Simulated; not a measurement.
# AlN (F-43m): modes against biaxial strain in the (001) plane

Aim: how do the optical modes of AlN (F-43m) shift and split under this strain?

Program: an electronic-structure code. Level of theory: DFT PBE, scalar-relativistic, plane waves, PAW; PAW set soft_1. Results are calculated unless marked as measured.

**1. Starting point**

Symmetry: F-43m, No. 216, cubic system. The conventional cell has a = 4.368 Å, b = 4.368 Å, c = 4.368 Å, α = 90.00°, β = 90.00°, γ = 90.00°. N has 4 Al at 1.89 Å nearest. Nearest to Al lie 4 N at 1.89 Å. Farther neighbours and most contacts between anions are not listed.

**2. Relaxation**

The cell and atoms are relaxed, since residual forces and stress would shift the frequencies.

Contents of input.yaml:

```yaml
crystal:
  lattice:
    - [0.0, 2.1839935596, 2.1839935596]
    - [2.1839935596, 0.0, 2.1839935596]
    - [2.1839935596, 2.1839935596, 0.0]
  atoms:
    - { symbol: "N", position: [0.25, 0.25, 0.25] }
    - { symbol: Al, position: [0.0, 0.0, 0.0] }
kpoints:
  mp_grid: { grid: [10, 10, 10] }
hamiltonian:
  xc: pbe
  pseudopotentials: { kind: paw, paw: { folder: soft_1 } }
scf:
  occupations: { method: gaussian, width: 0.02 }
output:
  forces: true
  stress: true
  eigenvalues: true
relax:
  adjacent_minimum: "off"
  f_tol: 0.005
  max_steps: 80
  cell: { stress_tol: 0.05 }
```

Started as:

```console
$ dft run input.yaml --threads 4 --pin off --max-ram 10240MiB --backend cpu --events-out ev --progress --plain --runs-dir out
```

Numbers of over 12 decimals in the logs are rounded to 6 here.

The program printed:

```text
Engine: dft, aarch64-unknown-linux-gnu
Pseudopotentials: kind: paw
Pseudopotential: N, paw, valence charge 5, recommended cutoff 420 eV (normal), soft_1/N.paw
Pseudopotential: Al, paw, valence charge 3, recommended cutoff 420 eV (normal), soft_1/Al.paw
Functional definition: PBE
  parameter kappa = 0.804
  parameter beta = 0.066725
  exchange = pbe_x(kappa = kappa, mu = beta*pi^2/3)
  correlation = pbe_c(beta = beta)
Crystal: 2 atoms, lattice volume = 20.835 Å³
Basis set: ecut = 420 eV, 411 PW (Γ), exchange–correlation on 48×48×48 points (8 copies of the dense FFT grid, shifted against one another)
Bands: 8, of which v1, the nominal top of the filled ones, is band 4 counted from 1 (3 counted from 0)
Symmetry: 24 space group operations
Space group: F-43m (ITA 216), of the structure as read, at distance tolerance 2.8e-5 Å
k-points: 47 of 1000 (time reversal used)
Non-local potential: N, projectors of the file, l = 0: 2, l = 1: 2, l = 2: 1
Non-local potential: Al, projectors of the file, l = 0: 2, l = 1: 2, l = 2: 1
PAW form: soft (Blöchl's): semilocal exchange-correlation on the pseudo side does not see the compensation charge
PAW one-centre angular grid: N, 110 points (default); XC on 64 Gauss nodes
PAW one-centre angular grid: Al, 110 points (default); XC on 64 Gauss nodes
Initial density: superposition of atomic densities (chi_scale 0.1, normalization cell, long waves kept (reshape's long-wave potential 0.00 eV rms))
Initial wavefunctions: pseudopotential atomic-orbital guess
Functional: x = pbe(κ = 0.804, μ = 0.219515), c = pbe(β = 0.066725)
SCF iter   1: F=—  HF=-925.659203 eV  |F-HF|=—  |Δ(HF+E_count)|=         —  Δρ=1.39e-1  dr2=4.93e0  ethr=3.10e-3  ⟨swp⟩=4.4  Hψ=2712  notcnv=0
preconditioner: auto → none  [insulator: Δε(μ)=5.460 eV  Ē_g=16.565 eV  σ=0.020 eV  W_gap=1.00  n_scr=0 (ndim 8)  ℏωp=23.0 eV  f_vac=0.000  D(μ)=0.00/eV (n_scr^D=0)  ε∞_Penn≈2.9]
SCF iter   2: F=—  HF=-924.427861 eV  |F-HF|=—  |Δ(HF+E_count)|=    1.23e0  Δρ=7.75e-2  dr2=7.48e-1  ethr=3.10e-3  ⟨swp⟩=3.1  Hψ=1262  notcnv=0
SCF iter   3: F=—  HF=-924.216496 eV  |F-HF|=—  |Δ(HF+E_count)|=   2.11e-1  Δρ=2.34e-2  dr2=5.67e-2  ethr=3.10e-3  ⟨swp⟩=2.4  Hψ=919  notcnv=0
SCF iter   4: F=—  HF=-924.209574 eV  |F-HF|=—  |Δ(HF+E_count)|=   6.92e-3  Δρ=1.50e-3  dr2=2.56e-4  ethr=7.09e-4  ⟨swp⟩=2.0  Hψ=604  notcnv=0
SCF iter   5: F=—  HF=-924.209493 eV  |F-HF|=—  |Δ(HF+E_count)|=   8.10e-5  Δρ=4.15e-4  dr2=9.63e-6  ethr=3.20e-6  ⟨swp⟩=2.8  Hψ=559  notcnv=0
SCF iter   6: F=—  HF=-924.209469 eV  |F-HF|=—  |Δ(HF+E_count)|=   2.43e-5  Δρ=3.36e-5  dr2=1.47e-7  ethr=1.20e-7  ⟨swp⟩=2.0  Hψ=564  notcnv=0
SCF iter   7: F=-924.209469 eV  HF=-924.209469 eV  |F-HF|=3.40e-9  |Δ(HF+E_count)|=   5.94e-8  Δρ=4.49e-6  dr2=2.59e-9  ethr=1.25e-9  ⟨swp⟩=4.9  Hψ=1788  notcnv=0
SCF 1 converged in 7 iterations: F = -924.209469 eV  dr2 = 2.59e-9
  greatest PAW one-centre occupation: 0.790 electrons in one spin orbital (limit 2), on the N atom at site 0 (counted from 0), in its partial waves of l = 0
relax step   1: F+E_penalty+E_count = -924.20946889 eV  Δ(F+E_penalty+E_count) = +0.000e0 eV  max|allowed force component| = 1.989e-16 eV/Å  Δτ_max = 0.0000 Å  P = +4.777 GPa  Ω = 20.835 Å³  (7 SCF iters, dr2 threshold 1.00e-7 eV, accepted)
Crystal: 2 atoms, lattice volume = 21.077 Å³
Initial density: handed on by an earlier stage of this run
Initial wavefunctions: those handed on with the density
iter 1 solved again at ethr=2.16e-5 eV; its pass at ethr=3.10e-3 eV (dr2=1.73e-3 eV) is discarded
SCF iter   1: F=—  HF=-924.214985 eV  |F-HF|=—  |Δ(HF+E_count)|=         —  Δρ=2.67e-3  dr2=1.73e-3  ethr=2.16e-5  ⟨swp⟩=1.0  Hψ=3130  notcnv=0
preconditioner: auto → none  [insulator: Δε(μ)=3.281 eV  Ē_g=15.273 eV  σ=0.020 eV  W_gap=1.00  n_scr=0 (ndim 8)  ℏωp=22.9 eV  f_vac=0.000  D(μ)=0.00/eV (n_scr^D=0)  ε∞_Penn≈3.2]
SCF iter   2: F=—  HF=-924.214545 eV  |F-HF|=—  |Δ(HF+E_count)|=   4.40e-4  Δρ=1.24e-3  dr2=2.26e-4  ethr=2.16e-5  ⟨swp⟩=2.2  Hψ=715  notcnv=0
SCF iter   3: F=—  HF=-924.214473 eV  |F-HF|=—  |Δ(HF+E_count)|=   7.13e-5  Δρ=2.55e-4  dr2=9.66e-6  ethr=2.83e-6  ⟨swp⟩=2.6  Hψ=541  notcnv=0
SCF iter   4: F=—  HF=-924.214445 eV  |F-HF|=—  |Δ(HF+E_count)|=   2.80e-5  Δρ=2.07e-5  dr2=4.48e-8  ethr=2.50e-9  ⟨swp⟩=3.1  Hψ=1587  notcnv=0
SCF iter   5: F=-924.214445 eV  HF=-924.214445 eV  |F-HF|=6.15e-10  |Δ(HF+E_count)|=   4.16e-8  Δρ=1.91e-6  dr2=4.43e-10  ethr=5.60e-10  ⟨swp⟩=1.4  Hψ=1183  notcnv=0
SCF 2 converged in 5 iterations: F = -924.214445 eV  dr2 = 4.43e-10
  greatest PAW one-centre occupation: 0.789 electrons in one spin orbital (limit 2), on the N atom at site 0 (counted from 0), in its partial waves of l = 0
relax step   2: F+E_penalty+E_count = -924.21444547 eV  Δ(F+E_penalty+E_count) = -4.977e-3 eV  max|allowed force component| = 6.014e-17 eV/Å  Δτ_max = 0.0000 Å  P = +2.337 GPa  Ω = 21.077 Å³  energy of the carried Pulay correction = -3.999e-4 eV  (5 SCF iters, dr2 threshold 2.00e-7 eV, accepted)
Crystal: 2 atoms, lattice volume = 21.315 Å³
iter 1 solved again at ethr=2.00e-5 eV; its pass at ethr=3.10e-3 eV (dr2=1.60e-3 eV) is discarded
SCF iter   1: F=—  HF=-924.216327 eV  |F-HF|=—  |Δ(HF+E_count)|=         —  Δρ=2.54e-3  dr2=1.61e-3  ethr=2.00e-5  ⟨swp⟩=1.0  Hψ=3099  notcnv=0
preconditioner: auto → none  [insulator: Δε(μ)=3.276 eV  Ē_g=15.165 eV  σ=0.020 eV  W_gap=1.00  n_scr=0 (ndim 8)  ℏωp=22.7 eV  f_vac=0.000  D(μ)=0.00/eV (n_scr^D=0)  ε∞_Penn≈3.3]
SCF iter   2: F=—  HF=-924.215925 eV  |F-HF|=—  |Δ(HF+E_count)|=   4.02e-4  Δρ=1.21e-3  dr2=2.18e-4  ethr=2.00e-5  ⟨swp⟩=2.2  Hψ=714  notcnv=0
SCF iter   3: F=—  HF=-924.215857 eV  |F-HF|=—  |Δ(HF+E_count)|=   6.85e-5  Δρ=2.46e-4  dr2=9.25e-6  ethr=2.72e-6  ⟨swp⟩=2.6  Hψ=541  notcnv=0
SCF iter   4: F=—  HF=-924.215831 eV  |F-HF|=—  |Δ(HF+E_count)|=   2.57e-5  Δρ=1.98e-5  dr2=4.19e-8  ethr=2.50e-9  ⟨swp⟩=3.0  Hψ=1563  notcnv=0
SCF iter   5: F=-924.215831 eV  HF=-924.215831 eV  |F-HF|=6.14e-10  |Δ(HF+E_count)|=   4.08e-8  Δρ=1.87e-6  dr2=4.37e-10  ethr=5.24e-10  ⟨swp⟩=1.4  Hψ=1182  notcnv=0
SCF 3 converged in 5 iterations: F = -924.215831 eV  dr2 = 4.37e-10
  greatest PAW one-centre occupation: 0.788 electrons in one spin orbital (limit 2), on the N atom at site 0 (counted from 0), in its partial waves of l = 0
relax step   3: F+E_penalty+E_count = -924.21583132 eV  Δ(F+E_penalty+E_count) = -1.386e-3 eV  max|allowed force component| = 1.226e-16 eV/Å  Δτ_max = 0.0000 Å  P = +0.071 GPa  Ω = 21.315 Å³  energy of the carried Pulay correction = -7.872e-4 eV  (5 SCF iters, dr2 threshold 2.00e-7 eV, accepted)
[...]
relax step   4: F+E_penalty+E_count = -924.21582084 eV  Δ(F+E_penalty+E_count) = +1.048e-5 eV  max|allowed force component| = 1.272e-16 eV/Å  Δτ_max = 0.0000 Å  P = +0.002 GPa  Ω = 21.323 Å³  energy of the carried Pulay correction = -7.994e-4 eV  (3 SCF iters, dr2 threshold 1.25e-8 eV, accepted)
[...]
relax step   5: F+E_penalty+E_count = -924.21673832 eV  Δ(F+E_penalty+E_count) = -9.175e-4 eV  max|allowed force component| = 1.411e-16 eV/Å  Δτ_max = 0.0000 Å  P = +0.089 GPa  Ω = 21.323 Å³  stress off target by 8.86e-2 GPa  SCF on the basis re-selected at this cell (its energy is not comparable with the rows above)  (6 SCF iters)
[...]
relax step   6: F+E_penalty+E_count = -924.21672523 eV  Δ(F+E_penalty+E_count) = +1.309e-5 eV  max|allowed force component| = 1.180e-16 eV/Å  Δτ_max = 0.0000 Å  P = +0.001 GPa  Ω = 21.333 Å³  energy of the carried Pulay correction = -1.576e-5 eV  (3 SCF iters, dr2 threshold 1.96e-8 eV, accepted)
iter 1 solved again at ethr=6.24e-8 eV; its pass at ethr=3.10e-3 eV (dr2=4.99e-6 eV) is discarded
SCF iter   1: F=—  HF=-924.216823 eV  |F-HF|=—  |Δ(HF+E_count)|=         —  Δρ=1.50e-5  dr2=1.93e-8  ethr=6.24e-8  ⟨swp⟩=2.9  Hψ=3855  notcnv=0
preconditioner: auto → none  [insulator: Δε(μ)=3.311 eV  Ē_g=15.174 eV  σ=0.020 eV  W_gap=1.00  n_scr=0 (ndim 8)  ℏωp=22.7 eV  f_vac=0.000  D(μ)=0.00/eV (n_scr^D=0)  ε∞_Penn≈3.2]
SCF iter   2: F=—  HF=-924.216798 eV  |F-HF|=—  |Δ(HF+E_count)|=   2.45e-5  Δρ=6.57e-6  dr2=5.29e-9  ethr=2.41e-10  ⟨swp⟩=2.0  Hψ=564  notcnv=0
SCF iter   3: F=—  HF=-924.216798 eV  |F-HF|=—  |Δ(HF+E_count)|=   2.27e-9  Δρ=4.80e-6  dr2=4.00e-9  ethr=6.61e-11  ⟨swp⟩=2.0  Hψ=546  notcnv=0
SCF iter   4: F=—  HF=-924.216798 eV  |F-HF|=—  |Δ(HF+E_count)|=   1.15e-9  Δρ=5.78e-7  dr2=4.06e-11  ethr=5.00e-11  ⟨swp⟩=2.4  Hψ=541  notcnv=0
SCF iter   5: F=-924.216798 eV  HF=-924.216798 eV  |F-HF|=2.61e-12  |Δ(HF+E_count)|=  2.00e-11  Δρ=1.27e-7  dr2=1.44e-12  ethr=1.00e-12  ⟨swp⟩=5.0  Hψ=1273  notcnv=0
SCF 7 converged in 5 iterations: F = -924.216798 eV  dr2 = 1.44e-12
relax step   7: F+E_penalty+E_count = -924.21679826 eV  Δ(F+E_penalty+E_count) = -7.303e-5 eV  max|allowed force component| = 1.041e-16 eV/Å  Δτ_max = 0.0000 Å  P = +0.002 GPa  Ω = 21.333 Å³  stress off target by 1.86e-3 GPa  SCF on the basis re-selected at this cell (its energy is not comparable with the rows above)  (5 SCF iters)
basis re-selected at this cell: Δ(F+E_penalty+E_count) = -7.303e-5 eV, ΔP = +0.001 GPa vs the last step (what re-selecting the basis moved, of the pressure what is left beyond the Pulay correction that the steps carried, after the strain that the cell walked since its last selection, with what the two solves' SCF thresholds leave and, on support functions, any second-order correction that the steps lacked; it is no m [...]
SCF converged after 5 iterations
Free energy (F): -924.216798 eV
Harris-Foulkes:  -924.216798 eV  (|F-HF|=2.61e-12)
Internal energy: -924.216798 eV  (E = F + TS)
E sigma→0 (E₀):  -924.216798 eV
Fermi energy:    8.374594 eV
--- Per-component energies (eV) ---
  E_band       = 13.722957
  E_kinetic    = 155.713856
  E_local      = -211.344865  (includes V_loc(G=0)·N_el)
  E_nonlocal   = 44.471343
  E_hartree    = 77.731775
  E_xc         = -98.764168
  E_vxc        = -106.612090  (∫ρ·V_xc dr)
  E_paw        = -597.748315  (= ΣΔE_a)
  E_vpaw       = -23.969673  (= ΣTr[D̂ρ^β])
  E_aug_tail   = 0.000843  (compensation charges beyond the density's cutoff)
  E_ewald      = -294.277267
  E_smearing   = -0.000000  (= −TS)
  E_closure    = 0.000000  (closes the sum)
  Σ components = -924.216798   (vs F -924.216798, Δ=0.00e0)
--- Forces (eV/Å), atoms counted from 1 ---
  atom   1  N      0.00000000     0.00000000     0.00000000
  atom   2  Al     0.00000000    -0.00000000    -0.00000000
  max |Σ_I F_I| component: 8.79e-17 eV/Å
--- Stress (GPa, compression-positive) ---
        0.001857       0.000000       0.000000
        0.000000       0.001857       0.000000
        0.000000       0.000000       0.001857
  P = ⅓ Tr σ = 0.0019 GPa (0.019 kbar)
--- Band table (eV; the first three rows and the last of 47) ---
  k-point 0: bands = ["-8.1097", "6.7189", "6.7189", "6.7189", "10.6994", "19.0659", "19.0659", "19.0659"]
  k-point 1: bands = ["-7.9678", "5.9082", "6.6679", "6.6679", "11.3684", "18.6778", "19.1953", "19.1953"]
  k-point 2: bands = ["-7.5644", "4.3264", "6.5409", "6.5409", "12.4970", "17.8824", "19.1352", "19.1352"]
  k-point 46: bands = ["-5.4784", "2.7029", "3.6875", "4.1568", "12.3864", "17.4063", "18.8659", "19.0645"]
--- Relaxed structure (5 steps of the walk, 5 accepted, 2 SCFs on fresh bases) ---
  F+E_penalty+E_count = -924.21679826 eV   max|allowed force component| = 1.041e-16 eV/Å   (the final SCF, on the basis selected at the relaxed cell)
  cell:  # Å, volume = 21.3326 Å³
    - [0, 2.201258, 2.201258]
    - [2.201258, 0, 2.201258]
    - [2.201258, 2.201258, 0]
  atoms:
    - { symbol: N, position: [0.25, 0.25, 0.25] }
    - { symbol: Al, position: [0, 0, 0] }
```

The job ended after 2.1 s (4 threads of Arm Neoverse V2, shared host; peak memory 0.32 GiB).

The steps of the relaxation:

```
step  energy less that of the first step (eV)  largest force component (eV/Å)  pressure (GPa)  volume (Å³)
   1                                   0.0000                          0.0000            4.78        20.83
   2                                  -0.0050                          0.0000            2.34        21.08
   3                                  -0.0064                          0.0000            0.07        21.32
   4                                  -0.0064                          0.0000            0.00        21.32
  5*                                  -0.0073                          0.0000            0.09        21.32
   6                                  -0.0073                          0.0000            0.00        21.33
  7*                                  -0.0073                          0.0000            0.00        21.33
```

Relaxation steps marked * repeat the geometry before them on a plane-wave basis chosen anew for their cell, so energy and pressure can jump there.

Forces are held to the 24 operations that the run works with; a distortion that breaks them can't arise in this run.

```csv
"conventional cell, symmetrised",before,after,change
a (Å),4.368,4.403,+0.8 %
b (Å),4.368,4.403,+0.8 %
c (Å),4.368,4.403,+0.8 %
volume (Å³/atom),10.42,10.67,+2.4 %
```

The relaxed structure:

```cif
data_structure
_symmetry_space_group_name_H-M 'P 1'
_symmetry_Int_Tables_number 1
_cell_length_a 3.1130
_cell_length_b 3.1130
_cell_length_c 3.1130
_cell_angle_alpha 60.000
_cell_angle_beta 60.000
_cell_angle_gamma 60.000
_cell_volume 21.33
loop_
_atom_site_label
_atom_site_type_symbol
_atom_site_fract_x
_atom_site_fract_y
_atom_site_fract_z
_atom_site_occupancy
N1 N 0.25000 0.25000 0.25000 1
Al2 Al 0.00000 0.00000 0.00000 1
```

This step gave:

| Item | Value |
| --- | --- |
| pressure | 0.001857 GPa |
| gap on the k-mesh | 3.311 eV |
| volume per atom | 10.67 Å³ |

In this step the volume went from 10.42 to 10.67 Å³/atom.

**3. Tight relaxation**

Phonons need small forces and stress, so the relaxation is finished with tight tolerances on 12×12×12 k points.

input.yaml, the sections that differ from step 2:

```yaml
crystal:
  lattice:
    - [0.0, 2.2012582252, 2.2012582252]
    - [2.2012582252, 0.0, 2.2012582252]
    - [2.2012582252, 2.2012582252, 0.0]
  atoms:
    - { symbol: "N", position: [0.25, 0.25, 0.25] }
    - { symbol: Al, position: [0.0, 0.0, 0.0] }
kpoints:
  mp_grid: { grid: [12, 12, 12] }
scf:
  occupations: { method: fixed }
relax:
  adjacent_minimum: "off"
  f_tol: 0.001
  max_steps: 60
  cell: { stress_tol: 0.01 }
# hamiltonian, output: as in step 2
```

The program printed:

```text
[...]
Crystal: 2 atoms, lattice volume = 21.333 Å³
Basis set: ecut = 420 eV, 411 PW (Γ), exchange–correlation on 48×48×48 points (8 copies of the dense FFT grid, shifted against one another)
Bands: 8, of which v1, the nominal top of the filled ones, is band 4 counted from 1 (3 counted from 0)
Symmetry: 24 space group operations
[...]
k-points: 72 of 1728 (time reversal used)
[...]
P = ⅓ Tr σ = -0.0006 GPa (-0.006 kbar)
--- Band table (eV; the first three rows and the last of 72) ---
[...]
--- Relaxed structure (1 steps of the walk, 1 accepted, 1 SCFs on fresh bases) ---
[...]
cell:  # Å, volume = 21.3326 Å³
    - [0.0, 2.2012582252, 2.2012582252]
    - [2.2012582252, 0.0, 2.2012582252]
    - [2.2012582252, 2.2012582252, 0.0]
  atoms:
    - { symbol: N, position: [0.25, 0.25, 0.25] }
    - { symbol: Al, position: [0.0, 0.0, 0.0] }
[key lines of the parts left out:]
SCF converged after 6 iterations
Free energy (F): -924.216748 eV
Fermi energy:    6.718832 eV
```

Elapsed: 0.93 s, on 4 threads; peak memory 0.33 GiB.

Little changed from the start: no atom moved by 0.005 Å and no cell edge by 0.1 %.

Numbers from this step:

```
pressure : -6.41e-4 GPa
```

The forces vanish by symmetry and the pressure is -0.001 GPa, within the tolerances set. The cell now holds 10.67 Å³/atom.

(Continued in part 2 of 3.)

[Logs are printed without paths, hosts, clocks, repeated set-up lines and the standing remarks that a program may print on its own settings, such as how far it seeks lower states.]

[Hosts, paths, dates, database ids (printed as entryN), source tags and the programs' standing remarks are cut or masked in the printed files.]
